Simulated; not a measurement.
# Lattice dynamics of BeSe (F-43m), part 2 of 3

How does BeSe (F-43m) vibrate, and is this structure a minimum?

DFT LDA, scalar-relativistic, plane waves, PAW; PAW set soft_1.

So far. Step 3 (Tight relaxation): The forces vanish by symmetry and the pressure is 0.001 GPa, within the tolerances set. The cell now holds 16.40 Å³/atom. The relaxed cell has a = 5.081 Å (conventional setting).

The database entry behind the starting cell differs from later determinations by our own check (about 1.3 % short), so it need not match the best structure at ambient conditions.

**4. Modes at Γ**

The zone centre comes first: it holds the modes that light can see, as far as symmetry allows. The response to a homogeneous field gives the Born charges and the dielectric tensor.

Input file input.yaml:

```yaml
crystal:
  lattice:
    - [0.0, 2.5406215856, 2.5406215856]
    - [2.5406215856, 0.0, 2.5406215856]
    - [2.5406215856, 2.5406215856, 0.0]
  atoms:
    - { symbol: Be, position: [0.0, 0.0, 0.0] }
    - { symbol: Se, position: [0.25, 0.25, 0.25] }
kpoints:
  mp_grid: { grid: [12, 12, 12] }
hamiltonian:
  xc: lda
  pseudopotentials: { kind: paw, paw: { folder: soft_1 }, xc_functional: pbe }
scf:
  occupations: { method: fixed }
output:
  eigenvalues: true
phonons:
  method: dfpt
  dielectric: true
  rigid_motions: translations
```

Launch:

```console
$ dft run input.yaml --threads 4 --pin off --max-ram 10240MiB --backend cpu --events-out ev --progress --plain --runs-dir out
```

Numbers of over 12 decimals in the logs are rounded to 6 here.

What it wrote:

```text
[...]
Crystal: 2 atoms, lattice volume = 32.798 Å³
Basis set: ecut = 420 eV, 645 PW (Γ), exchange–correlation on 50×50×50 points (8 copies of the dense FFT grid, shifted against one another)
Bands: 13, of which v1, the nominal top of the filled ones, is band 9 counted from 1 (8 counted from 0)
Symmetry: 24 space group operations
k-points: 280 of 1728 (irreducible under 4 space group operations, time reversal used)
[...]
SCF iter   1: F=—  HF=-5473.330000 eV  |F-HF|=—  |Δ(HF+E_count)|=         —  Δρ=3.93e-2  dr2=5.13e-1  ethr=3.10e-3  ⟨swp⟩=4.7  Hψ=18899  notcnv=0  defer=474
[...]
SCF iter   8: F=-5473.142735 eV  HF=-5473.142735 eV  |F-HF|=5.46e-12  |Δ(HF+E_count)|=  4.29e-10  Δρ=2.12e-7  dr2=8.88e-12  ethr=1.00e-12  ⟨swp⟩=6.9  Hψ=20312  notcnv=0
SCF 1 converged in 8 iterations: F = -5473.142735 eV  dr2 = 8.88e-12
[...]
NSCF: frozen V_eff on 1 k-points
DFPT response loops at Γ: preconditioner auto → none (the input reference at scf.mixing.eps_inf says where Resta's filter doesn't serve); β = 0.50; Broyden in place of MSR1
── the response to a field inside a basis, on 12×12×12 k-points: an SCF that follows is theirs, and a resumed run solves both again ──
Bands: 10, of which v1, the nominal top of the filled ones, is band 9 counted from 1 (8 counted from 0)
k-points: 182 of 1728 (irreducible under 6 space group operations, time reversal used)
[...]
Eigensolver: Dense (182 Hₖ)
SCF iter   1: F=—  HF=-5473.141802 eV  |F-HF|=—  |Δ(HF+E_count)|=         —  Δρ=1.05e-4  dr2=7.88e-7  ethr=1.00e-1
[...]
SCF iter   3: F=-5473.141802 eV  HF=-5473.141802 eV  |F-HF|=1.51e-8  |Δ(HF+E_count)|=   1.56e-7  Δρ=1.40e-5  dr2=2.75e-8  ethr=1.63e-9
SCF 1 converged in 3 iterations: F = -5473.141802 eV  dr2 = 2.75e-8
[...]
SCF converged after 8 iterations
Free energy (F): -5473.142735 eV
[...]
Internal energy: -5473.142735 eV  (E = F + TS)
E sigma→0 (E₀):  -5473.142735 eV
Fermi energy:    6.906950 eV
[...]
--- Band table (eV; the first three rows and the last of 280) ---
  k-point 0: bands = [... 5 lower, -7.1727, 6.9070, 6.9070, 6.9070, 11.3435, 11.8601, 11.8601, 11.8601]
  k-point 1: bands = [... 5 lower, -7.1004, 6.2035, 6.7997, 6.7997, 11.4613, 12.0367, 12.0367, 12.4643]
  k-point 2: bands = [... 5 lower, -6.8915, 4.8039, 6.5409, 6.5409, 11.4554, 12.4396, 12.4396, 13.8993]
  k-point 279: bands = [... 5 lower, -5.2242, 2.3928, 2.8742, 3.4071, 12.9764, 14.0368, 14.1807, 15.1466]
--- Phonons (Γ-DFPT): 2 representative perturbations + reference, on 280 of 1728 k-points (Σ response iterations 6) ---
  k mesh reduced under 4 symmetry operations, with k and −k counted as one. Each operation leaves every solved perturbation unchanged. A smaller set is not considered because the run solves the response to a homogeneous field
  ASR residual: 2.093e-4 → 0.000e0 eV/Å²; symmetrization residual: 3.228e-7 eV/Å²
  ASR residual per site (eV/Å²): 1.42e-5 2.09e-4
  Γ frequencies (cm⁻¹): 0.00 0.00 0.00 521.99 521.99 521.99
  ε∞ (high-frequency dielectric tensor):
        6.113964     0.000000     0.000000
        0.000000     6.113964     0.000000
        0.000000     0.000000     6.113964
  ε⁰ (static dielectric tensor: ions relaxed, cell fixed):
        7.613307     0.000000     0.000000
        0.000000     7.613307     0.000000
        0.000000     0.000000     7.613307
  ε⁰ − ε∞ (ionic part):
        1.499343    -0.000000     0.000000
       -0.000000     1.499343     0.000000
        0.000000     0.000000     1.499343
  softest optical mode at Γ: 521.99 cm⁻¹; the repairs (sum rule, projections) moved no ω² at Γ by more than (0.88 cm⁻¹)²
  Born effective charges Z* (e; rows j = field, columns β = displacement):
    site 0:
         1.48415   -0.00000    0.00000
        -0.00000    1.48415    0.00000
         0.00000   -0.00000    1.48415
    site 1:
        -1.48415    0.00000   -0.00000
         0.00000   -1.48415   -0.00000
        -0.00000    0.00000   -1.48415
  Z* charge neutrality: 1.954e-4 e pre-enforcement
  solved inside a basis spanned on kpoints, on 12×12×12 k-points, its susceptibility summed on 16×16×16: ε∞ is read to err by 1.6e-2, Z* by 1.7e-2 e (field_mesh: kpoints solves on kpoints); Z* is corrected for what the basis lacks
  optical modes at Γ without the LO–TO term, one row a degenerate level:
      ω (cm⁻¹)  modes    IR ((D/Å)²/amu)
        521.99      3            18.8469
  optical modes at Γ + LO–TO along q̂ = [1.0000, 0.0000, 0.0000]:
      ω (cm⁻¹)  modes    IR ((D/Å)²/amu)
        521.99      2            12.5646
        582.49      1             6.2823
  optical modes at Γ + LO–TO along q̂ = [0.0000, 1.0000, 0.0000]:
      ω (cm⁻¹)  modes    IR ((D/Å)²/amu)
        521.99      2            12.5646
        582.49      1             6.2823
  optical modes at Γ + LO–TO along q̂ = [0.0000, 0.0000, 1.0000]:
      ω (cm⁻¹)  modes    IR ((D/Å)²/amu)
        521.99      2            12.5646
        582.49      1             6.2823
```

The job ended after 18 s (4 threads of AMD EPYC 7R13 (Zen 3), shared host; peak memory 0.78 GiB; 67 s of CPU time).

Numbers from this step:

```
sum-rule residual before enforcement                    : 2.09e-4 eV/Å²
miss of the charge sum rule                             : 1.95e-4 e
estimated error of the dielectric tensor                : 0.01587
estimated error of the Born charges                     : 0.01663 e
point group                                             : -43m
highest optical mode at the zone centre (no LO-TO term) : 522.0 cm⁻¹
lowest optical zone-centre mode                         : 522.0 cm⁻¹
mean high-frequency dielectric constant                 : 6.114
largest Born charge (third of the trace)                : 1.484 e
mean static dielectric constant                         : 7.613
top of the zone-centre spectrum with the field          : 582.5 cm⁻¹
```

Without the LO-TO term. Patterns of degenerate modes are one choice out of their space. Modes at Γ, with each element's share of the kinetic energy:

| mode | frequency (cm⁻¹) | symmetry | Be % | Se % |
| --- | --- | --- | --- | --- |
| 1 | 0.0 | acoustic | 10 | 90 |
| 2 | 0.0 | acoustic | 10 | 90 |
| 3 | 0.0 | acoustic | 10 | 90 |
| 4 | 522.0 | T2 | 90 | 10 |
| 5 | 522.0 | T2 | 90 | 10 |
| 6 | 522.0 | T2 | 90 | 10 |

Displacements in mode 5 (522.0 cm⁻¹), the largest set to 1:
```
Be1  0.00  0.00  1.00
Se2  0.00  0.00 -0.11
```

Optical modes at the zone centre, without and with the macroscopic field of the longitudinal modes; each column is sorted by frequency, so a row need not hold one and the same mode. Modes with and without the field, by row:

| rank among optical modes | no field (cm⁻¹) | q along (1, 0, 0) (cm⁻¹) |
| --- | --- | --- |
| 1 | 522 | 522 |
| 2 | 522 | 522 |
| 3 | 522 | 582.5 |

Born charge (rows field, columns displacement) (e), principal values of the symmetric part by kind of site:

| atom | atoms with these values | low | middle | high | mean |
| --- | --- | --- | --- | --- | --- |
| Be1 | 1 | 1.48 | 1.48 | 1.48 | 1.48 |
| Se2 | 1 | -1.48 | -1.48 | -1.48 | -1.48 |

In full for Be1:

```
1.48 0.00 0.00
0.00 1.48 0.00
0.00 0.00 1.48
```

High-frequency dielectric tensor:

```
6.11 0.00 0.00
0.00 6.11 0.00
0.00 0.00 6.11
```

Static dielectric tensor (ions relaxed, fixed cell):

```
7.61 0.00 0.00
0.00 7.61 0.00
0.00 0.00 7.61
```

Transverse modes. Infrared lines, with heights relative to the strongest:

| position (cm⁻¹) | label | relative intensity |
| --- | --- | --- |
| 522 | T2 | 100 |

Before it was imposed, the acoustic sum rule was missed by 2.1e-4 eV/Å² and the charge sum rule by 2.0e-4 e. Small misses are needed for a sound result but don't prove that mesh and cutoff are converged. The lowest optical mode is real, 522 cm⁻¹.

**5. Phonons on a q mesh**

Stability and thermal properties need the whole zone. Linear response on a 4×4×4 q mesh gives force constants as far as a supercell of that size would, and the tensors from the zone-centre run are typed in so that the long-range dipole term is interpolated apart.

input.yaml, the sections that differ from step 4:

```yaml
phonons:
  method: dfpt
  qmesh: [4, 4, 4]
  temperatures: { t_max: 1000, t_step: 50 }
  qpath:
    path:
      - [[0.0, 0.0, 0.0], [-0.5, -0.5, 0.0], [-0.375, -0.375, 0.25]]
      - [[-0.375, 0.0, 0.375], [0.0, 0.0, 0.0], [0.0, 0.0, 0.5], [-0.5, -0.25, 0.25], [-0.5, -0.5, 0.0]]
    npoints: 10
  non_analytic_term:
    high_frequency_dielectric_tensor: [[6.114, 0.0, 0.0], [0.0, 6.114, 0.0], [0.0, 0.0, 6.114]]
    born_effective_charges:
      - { species: Be, tensor: [[1.4841, 0.0, 0.0], [0.0, 1.4841, 0.0], [0.0, 0.0, 1.4841]] }
      - { species: Se, tensor: [[-1.4841, 0.0, 0.0], [0.0, -1.4841, 0.0], [0.0, 0.0, -1.4841]] }
    source: "zone-centre run at this cell"
# crystal, kpoints, hamiltonian, scf, output: as in step 4
```

What it wrote:

```text
Warning: phonons: the dynamical matrix that this run interpolates holds no multipole term above the dipole-dipole one, and a site of this crystal is no centre of inversion, so its interpolated transverse optical and acoustic branches and sound speeds can stay off near Gamma, and the density of states and the thermodynamics with them. What a run solves at a wave vector of phonons.qpoints, Gamma apart, where the deck admits one, is free of this, and under fd what a larger phonons.supercell samples
[...]
Crystal: 2 atoms, lattice volume = 32.798 Å³
Basis set: ecut = 420 eV, 645 PW (Γ), exchange–correlation on 50×50×50 points (8 copies of the dense FFT grid, shifted against one another)
Bands: 13, of which v1, the nominal top of the filled ones, is band 9 counted from 1 (8 counted from 0)
Symmetry: 24 space group operations
k-points: 72 of 1728 (time reversal used)
[...]
SCF iter   1: F=—  HF=-5473.329997 eV  |F-HF|=—  |Δ(HF+E_count)|=         —  Δρ=3.93e-2  dr2=5.13e-1  ethr=3.10e-3  ⟨swp⟩=4.8  Hψ=4868  notcnv=0  defer=115
[...]
SCF iter   8: F=-5473.142735 eV  HF=-5473.142735 eV  |F-HF|=7.28e-12  |Δ(HF+E_count)|=  4.28e-10  Δρ=2.13e-7  dr2=8.91e-12  ethr=1.00e-12  ⟨swp⟩=4.9  Hψ=5672  notcnv=0
SCF 1 converged in 8 iterations: F = -5473.142735 eV  dr2 = 8.91e-12
[...]
DFPT response loops at q = (0, 0, 0) (fractional): preconditioner auto → none (the input reference at scf.mixing.eps_inf says where Resta's filter doesn't serve); β = 0.50; Broyden in place of MSR1
[...]
SCF converged after 8 iterations
Free energy (F): -5473.142735 eV
[...]
Internal energy: -5473.142735 eV  (E = F + TS)
E sigma→0 (E₀):  -5473.142735 eV
Fermi energy:    6.906950 eV
[...]
--- Band table (eV; the first three rows and the last of 72) ---
  k-point 0: bands = [... 5 lower, -7.1727, 6.9070, 6.9070, 6.9070, 11.3435, 11.8601, 11.8601, 11.8601]
  k-point 1: bands = [... 5 lower, -7.1004, 6.2035, 6.7997, 6.7997, 11.4613, 12.0367, 12.0367, 12.4643]
  k-point 2: bands = [... 5 lower, -6.8915, 4.8039, 6.5409, 6.5409, 11.4554, 12.4396, 12.4396, 13.8993]
  k-point 71: bands = [... 5 lower, -5.2242, 2.3928, 2.8742, 3.4071, 12.9764, 14.0368, 14.1807, 15.1466]
--- Phonons (Γ-DFPT): 2 representative perturbations + reference (Σ response iterations 6) ---
  ASR residual: 2.105e-4 → 0.000e0 eV/Å²; symmetrization residual: 5.066e-7 eV/Å²
  ASR residual per site (eV/Å²): 1.48e-5 2.10e-4
  Γ frequencies (cm⁻¹): 0.00 0.00 0.00 521.99 521.99 521.99
--- Phonons (arbitrary-q DFPT): 8 irreducible q on the 4×4×4 mesh ---
  q = [0.0000, 0.0000, 0.0000] (star 1, of the zone-centre solve; hermiticity 1.25e-7, symmetrization 5.99e-13): -0.00 0.00 0.00 521.99 521.99 521.99
  q = [0.0000, 0.0000, 0.2500] (star 8, 2 solved perturbations on 936 of 1728 k-point pairs; hermiticity 4.86e-8, symmetrization 1.17e-12): 77.54 77.54 159.95 512.26 512.26 580.50
[...]
q = [0.0000, 0.2500, 0.2500] (star 6, 4 solved perturbations in 1608 linear systems a pass and spin channel, the states on 510 of 1728 k-point pairs; hermiticity 6.32e-8, symmetrization 2.99e-13): 107.55 107.55 161.89 494.49 494.49 599.10
[...]
sum rule: each row above includes the acoustic sum rule's correction from the zone centre's row sums; it moved no ω² by more than (0.85 cm⁻¹)²
  mesh force constants: q→R imaginary residual 1.41e-18; ASR residual 2.105e-4 → 0.000e0 eV/Å²; symmetrization residual 7.105e-15 eV/Å²
  interpolated dispersion: 63 rows × 6 modes
  density of states and harmonic sums: on the 24×24×24 q-mesh, interpolated from the force constants of a 4×4×4 supercell (with the dipole–dipole term of supplied tensors)
  largest difference from the sums on the solved wave vectors: F 1.04e-2 eV, S 1.45e-5 and C_V 4.01e-6 eV/K
  zero-point energy: 0.125174 eV/cell   skipped modes (ω ≤ 0): 3   left out of the sums: 3.62e-5 of the cell's modes: C_V's classical limit lies that fraction below 3 k_B per atom; for a crystal, a wire or a layer, F and S can be off by more, and a phonons.interpolated_qmesh denser along its periods is the remedy for the sampling
```

The job ended after 1.8 min (4 threads; peak memory 1.9 GiB; 6.5 min of CPU time).

Numbers from this step:

```
sum-rule residual before enforcement                       : 2.10e-4 eV/Å²
lowest frequency on the path                               : 0 cm⁻¹
highest frequency on the path or at a solved wavevector    : 622.1 cm⁻¹
mean frequency                                             : 336.5 cm⁻¹
Debye temperature (second moment)                          : 719 K
logarithmic mean frequency                                 : 272.8 cm⁻¹
lowest mode on the q mesh (acoustic modes at Γ apart)      : 77.54 cm⁻¹
zero-point energy per atom                                 : 62.59 meV
heat capacity at 300 K                                     : 19.48 J/(mol atoms K)
vibrational entropy at 300 K                               : 21.37 J/(mol atoms K)
edges of the widest gap between branches, on path and mesh : 223.5, 479.2 cm⁻¹
```

Frequencies (cm⁻¹) solved at each irreducible wavevector; negative means imaginary. Frequencies by wavevector, by row:

| q in reciprocal lattice units | star | mode 1 | mode 2 | mode 3 | mode 4 | mode 5 | mode 6 |
| --- | --- | --- | --- | --- | --- | --- | --- |
| 0 0 0 | 1 | 0 | 0 | 0 | 522 | 522 | 522 |
| 0 0 0.25 | 8 | 77.5 | 77.5 | 159.9 | 512.3 | 512.3 | 580.5 |
| 0 0 -0.5 | 4 | 99.2 | 99.2 | 222 | 510.2 | 510.2 | 579.8 |
| 0 0.25 0.25 | 6 | 107.5 | 107.5 | 161.9 | 494.5 | 494.5 | 599.1 |
| 0 0.25 -0.5 | 24 | 125.6 | 159.7 | 204.8 | 490.7 | 498.1 | 573 |
| 0 0.25 -0.25 | 12 | 111.9 | 157.8 | 189.9 | 501.8 | 510 | 551.8 |
| 0 -0.5 -0.5 | 3 | 139.1 | 139.1 | 223.5 | 479.2 | 479.2 | 622 |
| 0.25 -0.5 -0.25 | 6 | 163.6 | 174.7 | 198.3 | 480.2 | 515.6 | 543.8 |

Interpolated from a 4×4×4 q mesh, with the LO-TO term (at Γ the limit along the path; where Γ stands inside the path, tables give the limit on arrival). Phonon branches along the path, in cm⁻¹:

| point | branch 1 | branch 2 | branch 3 | branch 4 | branch 5 | branch 6 |
| --- | --- | --- | --- | --- | --- | --- |
| Γ | 0 | 0 | 0 | 522 | 522 | 582 |
| halfway | 108 | 108 | 162 | 494 | 494 | 599 |
| X | 139 | 139 | 224 | 479 | 479 | 622 |
| halfway | 138 | 153 | 219 | 481 | 481 | 607 |
| U | 134 | 178 | 207 | 487 | 487 | 576 |
| jump to K | 134 | 178 | 207 | 487 | 487 | 576 |
| halfway | 91 | 127 | 166 | 509 | 514 | 564 |
| Γ | 0 | 0 | 0 | 522 | 522 | 582 |
| halfway | 78 | 78 | 160 | 512 | 512 | 580 |
| L | 99 | 99 | 222 | 510 | 510 | 580 |
| halfway | 126 | 154 | 210 | 492 | 513 | 553 |
| W | 164 | 175 | 198 | 480 | 516 | 544 |
| halfway | 151 | 153 | 215 | 480 | 488 | 593 |
| X | 139 | 139 | 224 | 479 | 479 | 622 |

The phonon branches as a text plot (rows in cm⁻¹):

```
    609 |      *********                                      ***
    583 |******         ***      *******************         *
    557 |                  ******                   *****  **
    531 |**                         ******               **
    505 |  *****            *********     ********************
    480 |       ************                          ***********
    454 |
    428 |
    402 |
    376 |
    350 |
    324 |
    298 |
    272 |
    246 |
    220 |         ********                     ********      ****
    194 |       **        ******             **        ******
    168 |      *        *** *** *           *          *******
    143 |    **  ***********   * *         *         ****    ****
    117 |   *  **           ********      *        ****
     91 |    **                 * ***        ******
     65 |  **                    ****    * **
     39 | **                        **  ***
     13 |**                          ****
         Γ           X  U|K            Γ         L        W     X
```

The phonon density of states has structure finer than the step of the table below, so its rows give means over 20 cm⁻¹, whole bins alone (the curve runs from 2.5 to 622 cm⁻¹). Peaks (cm⁻¹: height): 137.5: 0.0348, 202.5: 0.0408, 482.5: 0.0552, 512.5: 0.0969, 577.5: 0.0257.

Tetrahedra on a 24×24×24 mesh, mean over bins of 5 cm-1. Interpolated from a 4×4×4 q mesh. Phonon density of states against wavenumber; means over each step:

| wavenumber (cm⁻¹) | phonon density of states (1/cm⁻¹/cell) |
| --- | --- |
| 20 | 2.7e-4 |
| 40 | 0.00112 |
| 60 | 0.00280 |
| 80 | 0.00625 |
| 100 | 0.0169 |
| 120 | 0.0252 |
| 140 | 0.0290 |
| 160 | 0.0194 |
| 180 | 0.0133 |
| 200 | 0.0263 |
| 220 | 0.00959 |
| 240 | 0 |
| 260 | 0 |
| 280 | 0 |
| 300 | 0 |
| 320 | 0 |
| 340 | 0 |
| 360 | 0 |
| 380 | 0 |
| 400 | 0 |
| 420 | 0 |
| 440 | 0 |
| 460 | 0 |
| 480 | 0.0257 |
| 500 | 0.0492 |
| 520 | 0.0251 |
| 540 | 0.00285 |
| 560 | 0.0205 |
| 580 | 0.0198 |
| 600 | 0.00575 |

The partial phonon density of states has structure finer than the step of the table below, so its rows give means over 25 cm⁻¹, whole bins alone (the curve runs from -10 to 650 cm⁻¹). Peaks (cm⁻¹: height): Be 509.1: 0.0601, 575.6: 0.0226; Se 135.3: 0.0289, 201.8: 0.0317, 509.1: 0.00501.

Phonopy on the run's constants, 19x19x19 mesh, Gaussian sigma 4.7 cm-1. Interpolated from a 4×4×4 q mesh. Table of partial phonon density of states by wavenumber; means over each step; values in 1/cm⁻¹/cell:

| wavenumber (cm⁻¹) | Be | Se |
| --- | --- | --- |
| 25 | 5.0e-5 | 4.2e-4 |
| 50 | 1.9e-4 | 0.00171 |
| 75 | 4.9e-4 | 0.00477 |
| 100 | 0.00142 | 0.0152 |
| 125 | 0.00209 | 0.0249 |
| 150 | 0.00161 | 0.0222 |
| 175 | 8.4e-4 | 0.0145 |
| 200 | 3.8e-4 | 0.0232 |
| 225 | 5.1e-5 | 0.00604 |
| 250 | 0 | 1.0e-6 |
| 275 | 0 | 0 |
| 300 | 0 | 0 |
| 325 | 0 | 0 |
| 350 | 0 | 0 |
| 375 | 0 | 0 |
| 400 | 0 | 0 |
| 425 | 0 | 0 |
| 450 | 1.3e-6 | 0 |
| 475 | 0.0152 | 0.00129 |
| 500 | 0.0455 | 0.00376 |
| 525 | 0.0132 | 0.00113 |
| 550 | 0.0120 | 1.7e-4 |
| 575 | 0.0201 | 6.0e-4 |
| 600 | 0.00615 | 1.6e-4 |
| 625 | 7.6e-4 | 3.8e-6 |

Second derivatives of the energy by pair, one row for each kind of neighbour of each atom listed. Each entry sums the pair over the periodic images of the supercell that the q mesh stands for, and in a polar crystal it holds the long-range dipole part too. Force constants by pair, by row:

| atom | neighbour | distance (Å) | third of the trace (eV/Å²) | along the pair's line (eV/Å²) |
| --- | --- | --- | --- | --- |
| Be1 | itself | 0 | 8.661 | – |
| Be1 | Se | 2.2 | -2.107 | -4.691 |
| Be1 | Be | 3.593 | 0.006 | -0.4666 |
| Be1 | Se | 4.213 | -0.0066 | 0.0832 |
| Be1 | Be | 5.081 | -0.0118 | -0.057 |
| Be1 | Se | 5.537 | 0.0096 | 0.1271 |
| Be1 | Be | 6.223 | -0.0226 | -0.0671 |
| Be1 | Se | 6.601 | 0.008 | 0.0252 |
| Be1 | Se | 6.601 | 0.0016 | 0.0205 |
| Se2 | itself | 0 | 11.12 | – |
| Se2 | Be | 2.2 | -2.107 | -4.691 |
| Se2 | Se | 3.593 | -0.2107 | -0.8645 |
| Se2 | Be | 4.213 | -0.0066 | 0.0832 |
| Se2 | Se | 5.081 | 4.00e-4 | -0.0228 |
| Se2 | Be | 5.537 | 0.0096 | 0.1271 |
| Se2 | Se | 6.223 | -0.0055 | -0.0288 |
| Se2 | Be | 6.601 | 0.008 | 0.0252 |
| Se2 | Be | 6.601 | 0.0016 | 0.0205 |

Harmonic thermodynamic functions per atom, from the density of states. Interpolated from a 4×4×4 q mesh. Thermodynamic functions, by row:

| T (K) | F_vib (meV/atom) | S (J/mol-atom/K) | C_V (J/mol-atom/K) |
| --- | --- | --- | --- |
| 0 | 62.59 | 0 | 0 |
| 50 | 62.39 | 1.461 | 3.724 |
| 100 | 60.53 | 5.832 | 8.977 |
| 200 | 50.03 | 14.23 | 15.58 |
| 300 | 31.47 | 21.37 | 19.48 |
| 400 | 6.17 | 27.28 | 21.5 |
| 500 | -24.73 | 32.21 | 22.62 |
| 600 | -60.34 | 36.4 | 23.28 |
| 700 | -99.98 | 40.02 | 23.7 |
| 800 | -143.1 | 43.2 | 23.98 |
| 900 | -189.4 | 46.04 | 24.17 |
| 1000 | -238.5 | 48.59 | 24.31 |

Harmonic mean-square displacement, third of the trace. Interpolated from a 4×4×4 q mesh. Mean square displacements, by row:

| T (K) | Be1 U_eq (Å²) | Se2 U_eq (Å²) |
| --- | --- | --- |
| 0 | 0.00431 | 0.00151 |
| 100 | 0.00494 | 0.00228 |
| 300 | 0.008 | 0.00561 |
| 600 | 0.014 | 0.01096 |

Symmetry leaves 8 wavevectors to solve. The lowest mode among them, the acoustic zeros apart, lies at q = (0, 0, 0.25) and is real, 77.5 cm⁻¹.

(Part 2 of 3 ends here.)

[Logs are printed without paths, hosts, clocks, repeated set-up lines and the standing remarks that a program may print on its own settings, such as how far it seeks lower states.]

[Hosts, paths, dates, database ids (printed as entryN), source tags and the programs' standing remarks are cut or masked in the printed files.]
